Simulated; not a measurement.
# V_O (site 2) in Sc2Si2O7 (C2/m): charge-transition levels and formation energies

Wanted: the transition levels of a vacancy in Sc2Si2O7 (C2/m), from a cell of 88 host atoms with 1 O taken out.

Calculated with an electronic-structure code; place-levels on PBEsol runs: charge-transition levels and formation energies with image-charge correction and potential alignment at the atomic sites.

### Step 1. Starting point

The cell holds 87 atoms: 16 Sc, 16 Si and 55 O. Its edges and angles: a = 10.679 Å, b = 10.679 Å, c = 9.390 Å, α = 97.6°, β = 97.6°, γ = 105.3°. It derives from Sc2Si2O7 (space group C2/m). Nearest the centre at fractional (0.500, 0.500, 0.250): Si4 at 1.62 Å, Si69 at 1.62 Å, O76 at 2.55 Å, O10 at 2.55 Å, O8 at 2.63 Å, O72 at 2.63 Å, O5 at 2.63 Å, O73 at 2.63 Å.

Structure file:

```xyz
87
Lattice="6.4794 -8.4892 -0.0015 6.4794 8.4892 -0.0015 -2.0569 0.0000 9.1623" Properties=species:S:1:pos:R:3 pbc="T T T"
Sc    3.2397    1.6168   -0.0007
Sc    3.2397   -1.6168   -0.0007
Si    1.0461    0.0000    1.8655
Si    4.4048    0.0000    2.7142
O     4.1369   -1.3483    3.6095
O     1.3140   -1.3483    0.9702
O     1.3140    1.3483    0.9702
O     4.1369    1.3483    3.6095
O    -0.5142    0.0000    2.2906
O     3.6212    0.0000    1.2753
O     1.8298    0.0000    3.3044
Sc    2.2112    1.6168    4.5804
Sc    2.2112   -1.6168    4.5804
Si    0.0176    0.0000    6.4466
Si    3.3764    0.0000    7.2953
O     3.1085   -1.3483    8.1906
O     0.2855   -1.3483    5.5514
O     0.2855    1.3483    5.5514
O     3.1085    1.3483    8.1906
O    -1.5427    0.0000    6.8717
O     2.5927    0.0000    5.8564
O     0.8013    0.0000    7.8855
Sc    6.4794    5.8614   -0.0015
Sc    6.4794    2.6279   -0.0015
Si    4.2858    4.2446    1.8647
Si    7.6445    4.2446    2.7135
O     7.3766    2.8964    3.6087
O     4.5537    2.8964    0.9695
O     4.5537    5.5929    0.9695
O     7.3766    5.5929    3.6087
O     2.7255    4.2446    2.2898
O     6.8609    4.2446    1.2745
O     5.0695    4.2446    3.3036
Sc    5.4509    5.8614    4.5797
Sc    5.4509    2.6279    4.5797
Si    3.2573    4.2446    6.4459
Si    6.6161    4.2446    7.2946
O     6.3482    2.8964    8.1899
O     3.5252    2.8964    5.5506
O     3.5252    5.5929    5.5506
O     6.3482    5.5929    8.1899
O     1.6970    4.2446    6.8710
O     5.8324    4.2446    5.8557
O     4.0410    4.2446    7.8848
Sc    6.4794   -2.6279   -0.0015
Sc    6.4794   -5.8614   -0.0015
Si    4.2858   -4.2446    1.8647
Si    7.6445   -4.2446    2.7135
O     7.3766   -5.5929    3.6087
O     4.5537   -5.5929    0.9695
O     4.5537   -2.8964    0.9695
O     7.3766   -2.8964    3.6087
O     2.7255   -4.2446    2.2898
O     6.8609   -4.2446    1.2745
O     5.0695   -4.2446    3.3036
Sc    5.4509   -2.6279    4.5797
Sc    5.4509   -5.8614    4.5797
Si    3.2573   -4.2446    6.4459
Si    6.6161   -4.2446    7.2946
O     6.3482   -5.5929    8.1899
O     3.5252   -5.5929    5.5506
O     3.5252   -2.8964    5.5506
O     6.3482   -2.8964    8.1899
O     1.6970   -4.2446    6.8710
O     5.8324   -4.2446    5.8557
O     4.0410   -4.2446    7.8848
Sc    9.7191    1.6168   -0.0022
Sc    9.7191   -1.6168   -0.0022
Si    7.5255    0.0000    1.8640
Si   10.8842    0.0000    2.7127
O    10.6164   -1.3483    3.6080
O     7.7934   -1.3483    0.9687
O     7.7934    1.3483    0.9687
O    10.6164    1.3483    3.6080
O    10.1006    0.0000    1.2738
O     8.3092    0.0000    3.3029
Sc    8.6906    1.6168    4.5789
Sc    8.6906   -1.6168    4.5789
Si    6.4970    0.0000    6.4451
Si    9.8558    0.0000    7.2939
O     9.5879   -1.3483    8.1891
O     6.7649   -1.3483    5.5499
O     6.7649    1.3483    5.5499
O     9.5879    1.3483    8.1891
O     4.9367    0.0000    6.8702
O     9.0721    0.0000    5.8550
O     7.2807    0.0000    7.8841
```

Known beforehand: the electronic dielectric constant, principal values (3.42, 3.63, 3.74), and the static one, principal values (9.15, 10.01, 12.25), computed on the host (DFPT, PBEsol).

The cell's shortest repeat is 9.4 Å.

### Step 2. Charge states

A transition level is the Fermi level at which two charge states cost the same, so each charge needs its own total energy, at its own relaxed structure.

Each atom starts 0.08 Å or so off its site in a random direction: a symmetric start keeps its symmetry, and would miss off-centre moves and Jahn–Teller distortions. Forces are taken at one point at (¼, ¼, ¼). The cell holds 1 electron more than the neutral one, with a uniform background that keeps it neutral on the whole. The electron count is odd, so at least one spin is unpaired; this run locks the moment at 1 μB.

One of the inputs; charge, spin and start change from state to state.

The input, qm1_M1.relax/input.yaml:

```yaml
crystal:
  lattice:
    - [3.23970323, -4.24461095, -0.00073811]
    - [3.23970323, 4.24461095, -0.00073811]
    - [-1.02847496, 0.0, 4.58114321]
  atoms:
    - { symbol: Sc, position: [0.30955155, 0.69044845, 0.0] }
    - { symbol: Sc, position: [0.69044845, 0.30955155, 0.0] }
    - { symbol: Si, position: [0.22609823, 0.22609823, 0.40727972] }
    - { symbol: Si, position: [0.77390177, 0.77390177, 0.59272028] }
    - { symbol: O, position: [0.92239683, 0.60475754, 0.78813992] }
    - { symbol: O, position: [0.39524246, 0.07760317, 0.21186008] }
    - { symbol: O, position: [0.07760317, 0.39524246, 0.21186008] }
    - { symbol: O, position: [0.60475754, 0.92239683, 0.78813992] }
    - { symbol: O, position: [0.0, 0.0, 0.5] }
    - { symbol: O, position: [0.60309076, 0.60309076, 0.27857104] }
    - { symbol: O, position: [0.39690924, 0.39690924, 0.72142896] }
  supercell: [2, 2, 2]
  defects: [{ vacancy: 74 }]
total_charge: -1
basis:
  ecutwfc: 420
  xc_grid: 2
hamiltonian:
  xc: pbesol
kpoints:
  mp_grid: { grid: [1, 1, 1], shift: [0.25, 0.25, 0.25] }
magnetization:
  spin_polarized: true
  initial_magnetization: 1
  spin_locking: { lock_magnetization: hard }
scf:
  occupations: { method: fixed }
  max_iter: 80
output:
  forces: true
  charged_corrections:
    epsilon: [[3.73, 0.0, 0.05], [0.0, 3.63, 0.0], [0.05, 0.0, 3.43]]
    static_epsilon: [[12.14, 0.0, -0.56], [0.0, 10.01, 0.0], [-0.56, 0.0, 9.26]]
relax:
  f_tol: 0.02
  max_steps: 80
  random_displacement: { amplitude: 0.08, seed: 5300 }
checkpoint:
  write: "../qm1_M1.relax.run"
  compress: false
  write_wavefunctions: true
  write_every: 100000
```

The run is started by

```bash
> dft run input.yaml --threads 4 --pin off --max-ram 6594MiB --backend cpu --events-out ev --progress --plain --runs-dir out
```

The run of this state that the levels use, under PBEsol:

The input, qm1_M1.point/input.yaml:

```yaml
crystal:
  checkpoint: "../qm1_M1.relax.run"
  host: checkpoint
total_charge: -1
basis:
  ecutwfc: 420
  xc_grid: 2
hamiltonian:
  xc: pbesol
kpoints:
  mp_grid: { grid: [1, 1, 1], shift: [0.25, 0.25, 0.25] }
magnetization:
  spin_polarized: true
  initial_magnetization: 1
  spin_locking: { lock_magnetization: hard }
scf:
  occupations: { method: fixed }
  max_iter: 80
output:
  forces: true
  eigenvalues: true
  charged_corrections:
    epsilon: [[3.73, 0.0, 0.05], [0.0, 3.63, 0.0], [0.05, 0.0, 3.43]]
    static_epsilon: [[12.14, 0.0, -0.56], [0.0, 10.01, 0.0], [-0.56, 0.0, 9.26]]
    defect_position: [0.5, 0.5, 0.25]
  eigenstates: { localisation: true }
  populations: true
  efg: {}
checkpoint:
  read: "../qm1_M1.relax.run"
  write: "../qm1_M1.point.run"
  compress: false
  write_wavefunctions: false
  write_every: 100000
```

Relaxations under PBEsol at one point at (¼, ¼, ¼); times on 4 threads of Arm Neoverse V2, shared host:

```
charge  moment (μB)  occupations    outcome  steps  largest displacement against the far atoms (Å)     time
    −1            1        fixed  converged      8                                            0.36  5.4 min
     0            0        fixed  converged      8                                            0.35  2.2 min
    +1            1        fixed  converged      7                                            0.23  4.2 min
    +2            0        fixed  converged      9                                            0.70  2.6 min
```

Single points under PBEsol at one point at (¼, ¼, ¼); times on 4 threads of Arm Neoverse V2, shared host:

```
charge  moment (μB)  occupations    outcome  time
    −1            1        fixed  converged  48 s
     0            0        fixed  converged  22 s
    +1            1        fixed  converged  47 s
    +2            0        fixed  converged  23 s
```

Distances (Å) from the ideal centre to the nearest atoms after relaxation with PBEsol:

```
charge  moment (μB)       1.       2.      3.      4.      5.      6.
    −1            1  Si 1.26  Si 1.26  O 2.36  O 2.36  O 2.45  O 2.45
     0            0  Si 1.26  Si 1.27  O 2.36  O 2.37  O 2.45  O 2.45
    +1            1  Si 1.58  Si 1.58  O 2.37  O 2.38  O 2.52  O 2.52
    +2            0  Si 2.32  Si 2.32  O 2.39  O 2.39  O 2.66  O 2.66
```

### Step 3. Levels against the band edges, PBEsol

A charged cell interacts with its images and the background, and its potential has another zero than the host's. place-levels removes the first by a point-charge model, screened by the static dielectric constant since the ions have relaxed around the charge, and the second by comparing potentials at atoms far from the defect.

The host is a run of the defect-free crystal in the same cutoffs, grids and k-points, so that basis and sampling errors cancel in part in the differences. The host is run in a cell of 11 atoms on a matching mesh. Its band edges are searched through the zone by a band path, so the gap is smaller than, or equal to, that on the mesh. Chemical potentials are energies per atom of O (O2 molecule), run with the same functional and cutoff.

The input, levels.point.yaml:

```yaml
host:
  run: host.point.run
states: [qm1_M1.point.run, q0.point.run, qp1_M1.point.run, qp2.point.run]
geometry_from:
  qm1_M1.point.run: qm1_M1.relax.run
  q0.point.run: q0.relax.run
  qp1_M1.point.run: qp1_M1.relax.run
  qp2.point.run: qp2.relax.run
  host.point.run: host.relax.run
chemical_potentials:
  O:
    energy: -558.282649
    dataset: "<sha256 of the dataset>"
```

The run is started by

```bash
> dft place-levels levels.point.yaml -- --threads 4 --pin off --max-ram 6594MiB
```

Numbers of over 12 decimals in the logs are rounded to 6 here.

The program printed:

```text
[... repeated set-up lines and file paths are left out, and long positions are rounded to six places ...]
(+2/+1) 4.347 eV above the valence edge, 0.081 eV under the conduction edge; not on the lower envelope
(+1/0) 1.107 eV above the valence edge, 3.321 eV under the conduction edge; not on the lower envelope
(0/-1) 4.428 eV above the valence edge (+4.707 eV without the band-filling correction), 0.000 eV under the conduction edge
(+2/0) 2.727 eV above the valence edge, 1.701 eV under the conduction edge: charges between them are lowest nowhere
formation energy of charge +2: -0.227 eV with the Fermi level at the valence edge
formation energy of charge +1: +4.120 eV with the Fermi level at the valence edge
formation energy of charge 0: +5.227 eV with the Fermi level at the valence edge
formation energy of charge -1: +9.655 eV with the Fermi level at the valence edge
  edges by pbesol, gap 4.428 eV; the host is sampled to repeats of 15.13 Å
  the defect's cells are sampled to repeats of 15.13 Å, like sampling
  charge +2: -74729.6366 eV with its correction of +0.454 eV, at epsilon [[12.14, 0, -0.56], [0, 10.01, 0], [-0.56, 0, 9.26]], aligned at sites: -0.1677 eV, mean over 51 atomic sites at or beyond 4.70 Å from the defect at [0.5000, 0.5000, 0.2500], with [...]
  charge +1: -74719.1544 eV with its correction of +0.077 eV, at epsilon [[12.14, 0, -0.56], [0, 10.01, 0], [-0.56, 0, 9.26]], aligned at sites: -0.1202 eV, mean over 51 atomic sites at or beyond 4.70 Å from the defect at [0.5000, 0.5000, 0.2500], with [...]
  charge 0: +0.000 eV for its dipole among its images, +0.000 omitted
  charge -1: -74701.0701 eV with its correction of +0.201 eV, at epsilon [[12.14, 0, -0.56], [0, 10.01, 0], [-0.56, 0, 9.26]], aligned at sites: -0.0032 eV, mean over 51 atomic sites at or beyond 4.70 Å from the defect at [0.5000, 0.5000, 0.2500], with [...]
  of states[3] (qp2.point.run): how wide its charge is, is not read beside other atoms or cores, and a band state would take no correction. [...]
  of states[2] (qp1_M1.point.run): how wide its charge is, is not read beside other atoms or cores, and a band state would take no correction. [...]
  of states[1] (q0.point.run): its displacements don't fall off away from the defect: farther atoms stand 0.018 Å off the host's places. [...]
  of states[0] (qm1_M1.point.run): how wide its charge is, is not read beside other atoms or cores, and a band state would take no correction. [...]
```

Run time: 0.25 s. Hardware: 4 threads of Arm Neoverse V2, shared host.

Levels between the charges placed, in eV above the valence top:

```
        gap (eV)  (+2/+1)  (+1/0)  (0/−1)
PBEsol      4.43     4.35    1.11    4.43
```

Corrections by state:

```
charge  moment (μB)  image terms and alignment (eV)  band filling (eV)                                 ε used  over the lowest of its charge, as the program ranks them, band filling apart (eV)
    +2          0.0                           0.454                  -  principal values (9.15, 10.01, 12.25)                                                                              0.000
    +1          1.0                           0.077                  -  principal values (9.15, 10.01, 12.25)                                                                              0.000
     0          0.0                           0.000                  -                                      -                                                                              0.000
    −1          1.0                           0.201             -0.280  principal values (9.15, 10.01, 12.25)                                                                              0.000
```

From the program's caveats on the states, each cut to its opening words:

- charge +2, +1 (1 μB), −1 (1 μB): how wide its charge is, is not read beside other atoms or cores, and a band state would take no correction
- charge +2: the far atoms show a dipole or second moment of the defect's charge, for which the correction takes or leaves out 0.125 eV: further moments aren't read, and [...]
- charge +1 (1 μB), −1 (1 μB): its displacements don't fall off away from the defect: farther atoms stand 0.021 Å off the host's places
- charge 0: its displacements don't fall off away from the defect: farther atoms stand 0.018 Å off the host's places
- charge −1 (1 μB): a band-filling correction moves a carrier to the host's band edge, which changes its energy by -0.280 eV
- charge −1 (1 μB): its alignment with the host at atomic sites is doubtful: the mean over the far sites moves by -0.0525 eV from their farther parts to their nearer, more than [...]

Chemical potentials of the elements' reference phases, run alike. Formation energy by charge state (elemental references; gap 4.43 eV):

```
charge  at valence top (eV)  at conduction bottom (eV)  correction included (eV)
    +2                -0.23                       8.63                      0.45
    +1                 4.12                       8.55                      0.08
     0                 5.23                       5.23                      0.00
    −1                 9.65                       5.23                     -0.08
```

Fermi level (eV), lowest formation energy (eV) and a bar from the least value:
```
     0.00      -0.23 
     0.40       0.58 ####
     0.80       1.38 #########
     1.21       2.19 #############
     1.61       2.99 ##################
     2.01       3.79 ######################
     2.42       4.61 ###########################
     2.82       5.23 ##############################
     3.22       5.23 ##############################
     3.62       5.23 ##############################
     4.03       5.23 ##############################
     4.43       5.23 ##############################
```

Transition levels lie at 2.73 eV (+2/0) above the valence top. The step +2/0 skips a computed charge state: negative-U behaviour.

### Step 4. A changed set-up

The levels are placed again with one choice changed, to see how much they rest on it.

levels.try1.yaml is levels.point.yaml with these lines changed:

```diff
+epsilon:
+  - [3.73, 0.0, 0.05]
+  - [0.0, 3.63, 0.0]
+  - [0.05, 0.0, 3.43]
+static_epsilon:
+  - [3.73, 0.0, 0.05]
+  - [0.0, 3.63, 0.0]
+  - [0.05, 0.0, 3.43]
```

The run is started by

```bash
> dft place-levels levels.try1.yaml -- --threads 4 --pin off --max-ram 6594MiB
```

The program printed:

```text
[...]
formation energy of charge +2: +0.760 eV with the Fermi level at the valence edge
formation energy of charge +1: +4.366 eV with the Fermi level at the valence edge
formation energy of charge 0: +5.227 eV with the Fermi level at the valence edge
formation energy of charge -1: +9.655 eV with the Fermi level at the valence edge
  edges by pbesol, gap 4.428 eV; the host is sampled to repeats of 15.13 Å
[... the lines on each state left out ...]
```

Elapsed: 0.22 s, on 4 threads of Arm Neoverse V2, shared host.

The change: the electronic dielectric constant for relaxed ions.

Levels in eV above the valence top; the changed ones are not the defect's:

```
           gap (eV)  (+2/+1)  (+1/0)  (0/−1)
  changed      4.43     3.61    0.86    4.43
as set up      4.43     4.35    1.11    4.43
```

The largest shift is 0.74 eV, band-filling terms included.

### Step 5. Results

| Property | Result |
| --- | --- |
| gap of the host | 4.43 eV (PBEsol) |
| level (plus 2/plus 1) | 4.35 eV above the valence top, not a change between lowest states |
| level (plus 1/0) | 1.11 eV above the valence top, not a change between lowest states |
| level (0/minus 1) | 4.43 eV above the valence top, at the conduction bottom (4.71 eV above the valence top without the band-filling term) |
| level (plus 2/0) | 2.73 eV above the valence top |
| lowest of the charges placed, just above the valence top (0.02 eV) | +2 |
| lowest of the charges placed, just below the conduction bottom (0.02 eV) | 0 |
| lowest formation energy at mid-gap of the charges run, elemental references | 4.20 eV |

In words: Of the charges placed (−1, 0, +1 and +2), the lowest changes at 2.73 eV (+2/0) above the valence top, in a gap of 4.43 eV. (+2/0) passes over charge +1, which lies 1.62 eV above the two there; a lower structure or spin state of it, if missed, would change that. Charges above +2 were not placed, so these runs say nothing of levels that involve them. States placed: +2 at 0 μB; +1 at 1 μB; 0 at 0 μB; −1 at 1 μB. Other spin states or structures, where not listed, weren't placed. The program finds carriers beyond a band edge of the host and adds a band-filling term at charge −1 (-0.28 eV); steps to such a charge show no bound level, and a defect level inside a band would be read the same way. The program doubts the alignment of potentials for at least one state, a sign that the cell is small. What this leaves open: one k-point off the zone centre stands for the whole zone; PBEsol makes the gap too small and tends to spread out bound carriers; where a gas molecule sets a chemical potential or the host's formation energy, its binding is uncorrected.

[Logs are printed without paths, hosts, clocks, repeated set-up lines and the standing remarks that a program may print on its own settings, such as how far it seeks lower states.]

[Hosts, paths, dates, database ids (printed as entryN), source tags and the programs' standing remarks are cut or masked in the printed files.]

[Where a table of states has a column of steps, it counts the stored structures, which are thinned; the runs took as many ionic steps or more.]

[A defect's name tells the site on which it was built; relaxed atoms can leave that site.]

[For some hosts the program warned that the k-mesh of the response run may be too coarse for force constants and the static dielectric constant; such warnings are not shown here.]
